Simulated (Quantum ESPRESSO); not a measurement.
Computed results, one entry a study.

## Monolayer GeSe, strain +4 %: surface electronic structure

The cell holds 4 atoms: 2 Ge and 2 Se. Cell: a = 3.973 Å, b = 4.555 Å, c = 17.784 Å, α = 90.0°, β = 90.0°, γ = 90.0°. It derives from GeSe. How the cell was made: sheets cut from a layered crystal; 1 sheet; biaxial strain (%): 4.; then relaxed. Regions: L1, 2 atoms (1 Se and 1 Ge); L2, 2 atoms (1 Ge and 1 Se). Vacuum lies along c.

```
CELL_PARAMETERS angstrom
3.97280 0.00000 0.00000
0.00000 4.55520 0.00000
0.00000 0.00000 17.78382
ATOMIC_POSITIONS crystal
Ge 0.25000 0.38901 0.56916
Se 0.75000 0.00799 0.56850
Se 0.25000 0.50799 0.43150
Ge 0.75000 0.88901 0.43084
```

```
method                        : DFT, PBEsol, plane waves, ultrasoft GBRV pseudopotentials, scalar-relativistic
program                       : Quantum ESPRESSO 7.5
settings of one run           : cutoff 544.2 eV, 8×6×1 k-mesh, fd occupations, smearing width 0.02 eV, gbrv-pbesol-1.5, 28 bands, photon energies (21.2, 60, 150, 1486.7, 9251.7) eV, gaussian fwhm 0.3 eV, lorentzian fwhm at zero 0.2 eV, lorentzian slope 0.08 eV per eV, sample temperature 77 K, light unpolarised, analyser angle 60 deg from the beam (unpolarised) or the polarisation (linear), emission gaussian fwhm 0.8 eV, DOS method Gaussian
notes                         : The affinity uses the Kohn–Sham gap, which is too small, so the true affinity is lower and the true ionisation potential usually higher.
ionisation potential          : 4.99 eV
electron affinity (Kohn–Sham) : 3.62 eV
```

The valence top of monolayer GeSe, strain +4 % lies 4.99 eV below the vacuum and the lowest empty level 3.62 eV. The gap on the path is direct at a point between Γ and Y.

Wall times in the study that this comes from, which may hold more runs than are used here (GeSe, 4 atoms, cutoff 544.2 eV), on shared hosts:

| program | run | level | k-mesh | hardware | wall time |
| --- | --- | --- | --- | --- | --- |
| Quantum ESPRESSO's pw.x | relaxation of atoms | PBEsol+D3(BJ) | 6×6×1 | 4 MPI ranks of Arm Neoverse V1 | 5.8 min |
| Quantum ESPRESSO's pw.x | SCF | PBEsol | 8×6×1 | 4 MPI ranks of Arm Neoverse V1 | 40 s |
| Quantum ESPRESSO's pp.x and average.x | post-processing | PBEsol | 8×6×1 | 1 thread of Arm Neoverse V1 | 2.3 s |
| Quantum ESPRESSO's projwfc.x | projections | PBEsol | 8×6×1 | 4 MPI ranks of Arm Neoverse V1 | 1.3 s |
| Quantum ESPRESSO's pw.x | bands at fixed density | PBEsol | – | 4 MPI ranks of Arm Neoverse V1 | 78 s |

Each time is that of one step. Some steps read the files of earlier runs, which need not all be listed here.

[Logs are printed without paths, hosts, clocks, repeated set-up lines and the standing remarks that a program may print on its own settings, such as how far it seeks lower states.]

[Hosts, paths, dates, database ids (printed as entryN), source tags and the programs' standing remarks are cut or masked in the printed files.]

[Maps of the electrostatic potential energy from the unnamed code leave out the sawtooth potential of an applied field or a dipole correction, so their vacuum need not be flat; work functions include it.]
